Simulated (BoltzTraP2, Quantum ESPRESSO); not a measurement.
## Strain and the band edges of AlAs

What does a small strain do to the gap and valleys of AlAs?

Calculated with Quantum ESPRESSO 7.5; DFT PBE, scalar-relativistic, plane waves, PseudoDojo norm-conserving pseudopotentials.

This is a report of a sequence of runs, with most program output left out.

### Step 1. Starting point

The structure is cubic, space group F-43m (No. 216). The conventional cell has a = 5.661 Å, b = 5.661 Å, c = 5.661 Å, α = 90.00°, β = 90.00°, γ = 90.00°. Al has 4 As at 2.45 Å nearest. Nearest to As lie 4 Al at 2.45 Å. Farther neighbours are not listed.

Coordinates:

```cif
data_structure
_symmetry_space_group_name_H-M 'P 1'
_symmetry_Int_Tables_number 1
_cell_length_a 4.0028
_cell_length_b 4.0028
_cell_length_c 4.0028
_cell_angle_alpha 60.000
_cell_angle_beta 60.000
_cell_angle_gamma 60.000
_cell_volume 45.35
loop_
_atom_site_label
_atom_site_type_symbol
_atom_site_fract_x
_atom_site_fract_y
_atom_site_fract_z
_atom_site_occupancy
Al1 Al 0.00000 0.00000 0.00000 1
As2 As 0.75000 0.75000 0.75000 1
```

### Step 2. Ground state

The self-consistent density of the unstrained cell, on which its band runs build.

scf.in

```
&CONTROL
  calculation = 'scf'
  prefix      = 'x'
  outdir      = './tmp'
  pseudo_dir  = './pseudo'
  tprnfor     = .true.
  tstress     = .true.
/
&SYSTEM
  ibrav       = 0
  nat         = 2
  ntyp        = 2
  ecutwfc     = 84.0
  occupations = 'fixed'
  nbnd        = 11
/
&ELECTRONS
  conv_thr         = 1.0d-12
  mixing_beta      = 0.7
  electron_maxstep = 100
/
ATOMIC_SPECIES
 Al     26.9815  Al.upf
 As     74.9216  As.upf
CELL_PARAMETERS angstrom
     0.000000000    2.830400000    2.830400000
     2.830400000    0.000000000    2.830400000
     2.830400000    2.830400000    0.000000000
ATOMIC_POSITIONS crystal
 Al     0.000000000   0.000000000   0.000000000
 As     0.750000000   0.750000000   0.750000000
K_POINTS automatic
 8 8 8 0 0 0
```

On the command line:

```
> OMP_NUM_THREADS=1 mpirun -n 8 pw.x -nk 8 -in scf.in > scf.out
```

It took 14 s on 8 MPI ranks of Arm Neoverse N1, shared host; peak memory 0.08 GiB; 96 s of CPU time.

Numbers from this step:

- free energy: -2950.2540 eV
- energy per atom: -1475.1270 eV
- volume per atom: 22.67 Å³
- pressure: 2.565 GPa
- gap on the ground-state mesh: 1.439 eV

At this level the gap is 1.44 eV on the k-mesh of the self-consistent run, which can miss the band edges.

### Step 3. Curvature at the band edges

The curvature is taken from levels at small steps around each extremum, in 13 directions and at two step lengths.

bands.in

```
&CONTROL
  verbosity = 'high'
  calculation = 'bands'
  prefix      = 'x'
  outdir      = './tmp'
  pseudo_dir  = './pseudo'
/
&SYSTEM
  nbnd = 17
  ibrav       = 0
  nat         = 2
  ntyp        = 2
  ecutwfc     = 84.0
  occupations = 'fixed'
/
&ELECTRONS
  diago_full_acc = .true.
  diago_thr_init = 1.0d-9
  conv_thr         = 1.0d-12
  mixing_beta      = 0.7
  electron_maxstep = 100
/
ATOMIC_SPECIES
 Al     26.9815  Al.upf
 As     74.9216  As.upf
CELL_PARAMETERS angstrom
     0.000000000    2.830400000    2.830400000
     2.830400000    0.000000000    2.830400000
     2.830400000    2.830400000    0.000000000
ATOMIC_POSITIONS crystal
 Al     0.000000000   0.000000000   0.000000000
 As     0.750000000   0.750000000   0.750000000
K_POINTS crystal
 212
   0.000000000 -0.500000000 -0.500000000 1
   0.000000000 -0.481981114 -0.481981114 1
   0.018018886 -0.500000000 -0.481981114 1
   0.018018886 -0.481981114 -0.500000000 1
   0.012741277 -0.487258723 -0.474517447 1
  -0.012741277 -0.487258723 -0.500000000 1
   0.012741277 -0.474517447 -0.487258723 1
  -0.012741277 -0.500000000 -0.487258723 1
      [... 204 more points cut here ...]
```

On the command line:

```
> OMP_NUM_THREADS=1 mpirun -n 8 pw.x -nk 8 -in bands.in > bands.out
```

The job ended after 67 s (8 MPI ranks; peak memory 0.08 GiB; 7.8 min of CPU time).

This step gave:

```
gap                             : 1.439 eV
least direct gap at the extrema : 2.046 eV
```

Principal masses from central differences at 0.008 and 0.03 1/Å; none where several bands meet, where no mass tensor could be fitted or where the gap at the point is too small for a parabola; 0.04 and 0.08 1/Å away from Γ, where the plane-wave count jumps with k. Band extrema:

| band | point | k1 | k2 | k3 | valleys in the zone | degeneracy | E - E_VBM (eV) | direct gap there (eV) | m1 (m_e) | m2 (m_e) | m3 (m_e) | DOS mass of one valley (m_e) | conductivity mass (m_e) | non-parabolicity (1/eV) |
| --- | --- | --- | --- | --- | --- | --- | --- | --- | --- | --- | --- | --- | --- | --- |
| conduction | X | 0 | -0.5 | -0.5 | 3 | 1 | 1.439 | 3.611 | 0.242 | 0.242 | 0.838 | 0.366 | 0.317 | - |
| conduction | Γ | 0 | 0 | 0 | 1 | 1 | 2.046 | 2.046 | 0.114 | 0.114 | 0.114 | 0.114 | 0.114 | 0.63 |
| conduction | L | 0 | 0 | -0.5 | 4 | 1 | 2.144 | 2.968 | 0.146 | 0.146 | 1.6 | 0.324 | 0.209 | - |
| valence | Γ | 0 | 0 | 0 | 1 | 3 | 0 | 2.046 | - | - | - | - | - | - |

The refined gap is 1.439 eV, within a few meV of the value on the ground-state mesh. The valence top is threefold here, which spin–orbit coupling would split.

### Step 4. Ground state of the strained cell: uniform, +1 %

Uniform scaling of the cell gives the volume potentials and the stiffness against it.

The cell differs from the one that the last finished run ended in (a 4.003 → 4.043 Å, b 4.003 → 4.043 Å, c 4.003 → 4.043 Å).

scf.in: that of step 2 with these lines changed.

```diff
@@ -17,3 +17,3 @@
 &ELECTRONS
-  conv_thr         = 1.0d-12
+  conv_thr         = 1.0d-10
   mixing_beta      = 0.7
@@ -25,5 +25,5 @@
 CELL_PARAMETERS angstrom
-     0.000000000    2.830400000    2.830400000
-     2.830400000    0.000000000    2.830400000
-     2.830400000    2.830400000    0.000000000
+     0.000000000    2.858704000    2.858704000
+     2.858704000    0.000000000    2.858704000
+     2.858704000    2.858704000    0.000000000
 ATOMIC_POSITIONS crystal
@@ -32,2 +32,2 @@
 K_POINTS automatic
- 8 8 8 0 0 0
+ 6 6 6 0 0 0
```

On the command line:

```
> OMP_NUM_THREADS=1 mpirun -n 8 pw.x -nk 8 -in scf.in > scf.out
```

It took 8.3 s on 8 MPI ranks; peak memory 0.28 GiB; 54 s of CPU time.

The run ends at a pressure of 0.39 GPa.

### Step 5. Strained cell: uniform, +1 %

The levels at the band extrema in this cell.

bands.in

```
&CONTROL
  verbosity = 'high'
  calculation = 'bands'
  prefix      = 'x'
  outdir      = './tmp'
  pseudo_dir  = './pseudo'
/
&SYSTEM
  nbnd = 17
  ibrav       = 0
  nat         = 2
  ntyp        = 2
  ecutwfc     = 84.0
  occupations = 'fixed'
/
&ELECTRONS
  diago_full_acc = .true.
  diago_thr_init = 1.0d-9
  conv_thr         = 1.0d-10
  mixing_beta      = 0.7
  electron_maxstep = 100
/
ATOMIC_SPECIES
 Al     26.9815  Al.upf
 As     74.9216  As.upf
CELL_PARAMETERS angstrom
     0.000000000    2.858704000    2.858704000
     2.858704000    0.000000000    2.858704000
     2.858704000    2.858704000    0.000000000
ATOMIC_POSITIONS crystal
 Al     0.000000000   0.000000000   0.000000000
 As     0.750000000   0.750000000   0.750000000
K_POINTS crystal
 5
   0.000000000  0.500000000  0.500000000 1
   0.500000000  0.000000000  0.500000000 1
   0.500000000  0.500000000  0.000000000 1
   0.000000000  0.000000000  0.000000000 1
   0.000000000  0.000000000  0.000000000 1
```

On the command line:

```
> OMP_NUM_THREADS=1 mpirun -n 8 pw.x -nk 8 -in bands.in > bands.out
```

Run time: 6 s. Hardware: 8 MPI ranks; peak memory 0.28 GiB; 34 s of CPU time.

From the highest filled level of the list; bands 1 to 9 are filled. Levels at the listed points:

| k1 | k2 | k3 | band 7 (eV) | band 8 (eV) | band 9 (eV) | band 10 (eV) | band 11 (eV) | band 12 (eV) |
| --- | --- | --- | --- | --- | --- | --- | --- | --- |
| 0 | 0.5 | 0.5 | -5.324 | -2.107 | -2.107 | 1.486 | 2.298 | 10.09 |
| 0.5 | 0 | 0.5 | -5.324 | -2.107 | -2.107 | 1.486 | 2.298 | 10.09 |
| 0.5 | 0.5 | 0 | -5.324 | -2.107 | -2.107 | 1.486 | 2.298 | 10.09 |
| 0 | 0 | 0 | 0 | 0 | 0 | 1.812 | 4.242 | 4.242 |
| 0 | 0 | 0 | 0 | 0 | 0 | 1.812 | 4.242 | 4.242 |

### Step 6. Ground state of the strained cell: uniform, -1 %

The same strain reversed: the difference of the two runs gives the linear term.

The cell differs from the one that the last finished run ended in (a 4.043 → 3.963 Å, b 4.043 → 3.963 Å, c 4.043 → 3.963 Å).

scf.in: that of step 4 with these lines changed.

```diff
@@ -25,5 +25,5 @@
 CELL_PARAMETERS angstrom
-     0.000000000    2.858704000    2.858704000
-     2.858704000    0.000000000    2.858704000
-     2.858704000    2.858704000    0.000000000
+     0.000000000    2.802096000    2.802096000
+     2.802096000    0.000000000    2.802096000
+     2.802096000    2.802096000    0.000000000
 ATOMIC_POSITIONS crystal
```

On the command line:

```
> OMP_NUM_THREADS=1 mpirun -n 8 pw.x -nk 8 -in scf.in > scf.out
```

The job ended after 9 s (8 MPI ranks; peak memory 0.28 GiB).

The run ends at a pressure of 5.09 GPa.

### Step 7. Strained cell: uniform, -1 %

bands.in: that of step 5 with these lines changed.

```diff
@@ -26,5 +26,5 @@
 CELL_PARAMETERS angstrom
-     0.000000000    2.858704000    2.858704000
-     2.858704000    0.000000000    2.858704000
-     2.858704000    2.858704000    0.000000000
+     0.000000000    2.802096000    2.802096000
+     2.802096000    0.000000000    2.802096000
+     2.802096000    2.802096000    0.000000000
 ATOMIC_POSITIONS crystal
```

On the command line:

```
> OMP_NUM_THREADS=1 mpirun -n 8 pw.x -nk 8 -in bands.in > bands.out
```

It took 4.5 s on 8 MPI ranks; peak memory 0.28 GiB.

From the highest filled level of the list; bands 1 to 9 are filled. Levels at the listed points:

| k1 | k2 | k3 | band 7 (eV) | band 8 (eV) | band 9 (eV) | band 10 (eV) | band 11 (eV) | band 12 (eV) |
| --- | --- | --- | --- | --- | --- | --- | --- | --- |
| 0 | 0.5 | 0.5 | -5.532 | -2.241 | -2.241 | 1.382 | 2.302 | 10.56 |
| 0.5 | 0 | 0.5 | -5.532 | -2.241 | -2.241 | 1.382 | 2.302 | 10.56 |
| 0.5 | 0.5 | 0 | -5.532 | -2.241 | -2.241 | 1.382 | 2.302 | 10.56 |
| 0 | 0 | 0 | 0 | 0 | 0 | 2.285 | 4.345 | 4.345 |
| 0 | 0 | 0 | 0 | 0 | 0 | 2.285 | 4.345 | 4.345 |

### Step 8. Ground state of the strained cell: along z, +1 %

A stretch along z lowers the symmetry: it can split degenerate edges and shift valleys on the z axis against those on x and y.

The cell differs from the one that the last finished run ended in (a 3.963 → 4.023 Å, b 3.963 → 4.023 Å, c 3.963 → 4.003 Å, γ 60.0 → 59.7°).

scf.in: that of step 6 with these lines changed.

```diff
@@ -25,5 +25,5 @@
 CELL_PARAMETERS angstrom
-     0.000000000    2.802096000    2.802096000
-     2.802096000    0.000000000    2.802096000
-     2.802096000    2.802096000    0.000000000
+     0.000000000    2.830400000    2.858704000
+     2.830400000    0.000000000    2.858704000
+     2.830400000    2.830400000    0.000000000
 ATOMIC_POSITIONS crystal
```

On the command line:

```
> OMP_NUM_THREADS=1 mpirun -n 8 pw.x -nk 8 -in scf.in > scf.out
```

Elapsed: 14 s, on 8 MPI ranks; peak memory 0.28 GiB.

The run ends at a pressure of 1.82 GPa.

### Step 9. Strained cell: along z, +1 %

bands.in: that of step 7 with these lines changed.

```diff
@@ -26,5 +26,5 @@
 CELL_PARAMETERS angstrom
-     0.000000000    2.802096000    2.802096000
-     2.802096000    0.000000000    2.802096000
-     2.802096000    2.802096000    0.000000000
+     0.000000000    2.830400000    2.858704000
+     2.830400000    0.000000000    2.858704000
+     2.830400000    2.830400000    0.000000000
 ATOMIC_POSITIONS crystal
```

On the command line:

```
> OMP_NUM_THREADS=1 mpirun -n 8 pw.x -nk 8 -in bands.in > bands.out
```

It took 5.2 s on 8 MPI ranks; peak memory 0.28 GiB; 29 s of CPU time.

From the highest filled level of the list; bands 1 to 9 are filled. Levels at the listed points:

| k1 | k2 | k3 | band 7 (eV) | band 8 (eV) | band 9 (eV) | band 10 (eV) | band 11 (eV) | band 12 (eV) |
| --- | --- | --- | --- | --- | --- | --- | --- | --- |
| 0 | 0.5 | 0.5 | -5.387 | -2.189 | -2.189 | 1.421 | 2.253 | 10.13 |
| 0.5 | 0 | 0.5 | -5.387 | -2.189 | -2.189 | 1.421 | 2.253 | 10.13 |
| 0.5 | 0.5 | 0 | -5.45 | -2.123 | -2.123 | 1.469 | 2.345 | 10.24 |
| 0 | 0 | 0 | -0.0496 | 0 | 0 | 1.949 | 4.255 | 4.255 |
| 0 | 0 | 0 | -0.0496 | 0 | 0 | 1.949 | 4.255 | 4.255 |

### Step 10. Ground state of the strained cell: along z, -1 %

The opposite sign, so that central differences cancel the even orders.

The cell differs from the one that the last finished run ended in (a 4.023 → 3.983 Å, b 4.023 → 3.983 Å, α 60.2 → 59.8°, β 60.2 → 59.8°, γ 59.7 → 60.3°).

scf.in: that of step 8 with these lines changed.

```diff
@@ -25,4 +25,4 @@
 CELL_PARAMETERS angstrom
-     0.000000000    2.830400000    2.858704000
-     2.830400000    0.000000000    2.858704000
+     0.000000000    2.830400000    2.802096000
+     2.830400000    0.000000000    2.802096000
      2.830400000    2.830400000    0.000000000
```

On the command line:

```
> OMP_NUM_THREADS=1 mpirun -n 8 pw.x -nk 8 -in scf.in > scf.out
```

Wall time 13 s (8 MPI ranks); peak memory 0.28 GiB.

The run ends at a pressure of 3.38 GPa.

### Step 11. Strained cell: along z, -1 %

bands.in: that of step 9 with these lines changed.

```diff
@@ -26,4 +26,4 @@
 CELL_PARAMETERS angstrom
-     0.000000000    2.830400000    2.858704000
-     2.830400000    0.000000000    2.858704000
+     0.000000000    2.830400000    2.802096000
+     2.830400000    0.000000000    2.802096000
      2.830400000    2.830400000    0.000000000
```

On the command line:

```
> OMP_NUM_THREADS=1 mpirun -n 8 pw.x -nk 8 -in bands.in > bands.out
```

The job ended after 5 s (8 MPI ranks; peak memory 0.28 GiB; 27 s of CPU time).

From the highest filled level of the list; bands 1 to 9 are filled. Levels at the listed points:

| k1 | k2 | k3 | band 7 (eV) | band 8 (eV) | band 9 (eV) | band 10 (eV) | band 11 (eV) | band 12 (eV) |
| --- | --- | --- | --- | --- | --- | --- | --- | --- |
| 0 | 0.5 | 0.5 | -5.515 | -2.205 | -2.205 | 1.403 | 2.3 | 10.28 |
| 0.5 | 0 | 0.5 | -5.515 | -2.205 | -2.205 | 1.403 | 2.3 | 10.28 |
| 0.5 | 0.5 | 0 | -5.45 | -2.273 | -2.273 | 1.353 | 2.206 | 10.36 |
| 0 | 0 | 0 | -0.0489 | -0.0489 | 0 | 2.091 | 4.268 | 4.284 |
| 0 | 0 | 0 | -0.0489 | -0.0489 | 0 | 2.091 | 4.268 | 4.284 |

### Step 12. Ground state of the strained cell: shear along [111], +1 %

A shear along [111] gives the trigonal potential and C44. The ions follow it, since the sublattices can shift against each other.

The cell differs from the one that the last finished run ended in (a 3.983 → 4.043 Å, b 3.983 → 4.043 Å, c 4.003 → 4.043 Å, α 59.8 → 58.7°, β 59.8 → 58.7°, γ 60.3 → 58.7°).

relax.in

```
&CONTROL
  calculation   = 'relax'
  prefix        = 'x'
  outdir        = './tmp'
  pseudo_dir    = './pseudo'
  tprnfor       = .true.
  tstress       = .true.
  forc_conv_thr = 2.0d-05
  etot_conv_thr = 1.0d-07
  nstep         = 40
/
&SYSTEM
  ibrav       = 0
  nat         = 2
  ntyp        = 2
  ecutwfc     = 84.0
  occupations = 'fixed'
  nbnd        = 11
/
&ELECTRONS
  conv_thr         = 1.0d-10
  mixing_beta      = 0.7
  electron_maxstep = 100
/
&IONS
/
ATOMIC_SPECIES
 Al     26.9815  Al.upf
 As     74.9216  As.upf
CELL_PARAMETERS angstrom
     0.056608000    2.858704000    2.858704000
     2.858704000    0.056608000    2.858704000
     2.858704000    2.858704000    0.056608000
ATOMIC_POSITIONS crystal
 Al     0.000000000   0.000000000   0.000000000
 As     0.750000000   0.750000000   0.750000000
K_POINTS automatic
 6 6 6 0 0 0
```

On the command line:

```
> OMP_NUM_THREADS=1 mpirun -n 8 pw.x -nk 8 -in relax.in > relax.out
```

Run time: 42 s. Hardware: 8 MPI ranks; peak memory 0.28 GiB; 4.8 min of CPU time.

The relaxation ends 2.0 meV an atom lower, with a largest force of 2.0e-4 eV/Å.

### Step 13. Strained cell: shear along [111], +1 %

bands.in

```
&CONTROL
  verbosity = 'high'
  calculation   = 'bands'
  prefix        = 'x'
  outdir        = './tmp'
  pseudo_dir    = './pseudo'
/
&SYSTEM
  nbnd = 17
  ibrav       = 0
  nat         = 2
  ntyp        = 2
  ecutwfc     = 84.0
  occupations = 'fixed'
/
&ELECTRONS
  diago_full_acc = .true.
  diago_thr_init = 1.0d-9
  conv_thr         = 1.0d-10
  mixing_beta      = 0.7
  electron_maxstep = 100
/
ATOMIC_SPECIES
 Al     26.9815  Al.upf
 As     74.9216  As.upf
CELL_PARAMETERS angstrom
     0.056608000    2.858704000    2.858704000
     2.858704000    0.056608000    2.858704000
     2.858704000    2.858704000    0.056608000
ATOMIC_POSITIONS crystal
 Al    -0.001475666  -0.001475666  -0.001475666
 As     0.751475666   0.751475666   0.751475666
K_POINTS crystal
 5
   0.000000000  0.500000000  0.500000000 1
   0.500000000  0.000000000  0.500000000 1
   0.500000000  0.500000000  0.000000000 1
   0.000000000  0.000000000  0.000000000 1
   0.000000000  0.000000000  0.000000000 1
```

On the command line:

```
> OMP_NUM_THREADS=1 mpirun -n 8 pw.x -nk 8 -in bands.in > bands.out
```

Run time: 4 s. Hardware: 8 MPI ranks; peak memory 0.28 GiB.

From the highest filled level of the list; bands 1 to 9 are filled. Levels at the listed points:

| k1 | k2 | k3 | band 7 (eV) | band 8 (eV) | band 9 (eV) | band 10 (eV) | band 11 (eV) | band 12 (eV) |
| --- | --- | --- | --- | --- | --- | --- | --- | --- |
| 0 | 0.5 | 0.5 | -5.516 | -2.378 | -2.144 | 1.32 | 2.235 | 10.17 |
| 0.5 | 0 | 0.5 | -5.516 | -2.378 | -2.144 | 1.32 | 2.235 | 10.17 |
| 0.5 | 0.5 | 0 | -5.516 | -2.378 | -2.144 | 1.32 | 2.235 | 10.17 |
| 0 | 0 | 0 | -0.2671 | 0 | 0 | 1.911 | 4.031 | 4.318 |
| 0 | 0 | 0 | -0.2671 | 0 | 0 | 1.911 | 4.031 | 4.318 |

(Continued in part 2 of 2.)

[Launcher and loader lines and one remark on files are left out of these logs.]

[Logs are printed without paths, hosts, clocks, repeated set-up lines and the standing remarks that a program may print on its own settings, such as how far it seeks lower states.]

[Hosts, paths, dates, database ids (printed as entryN), source tags and the programs' standing remarks are cut or masked in the printed files.]
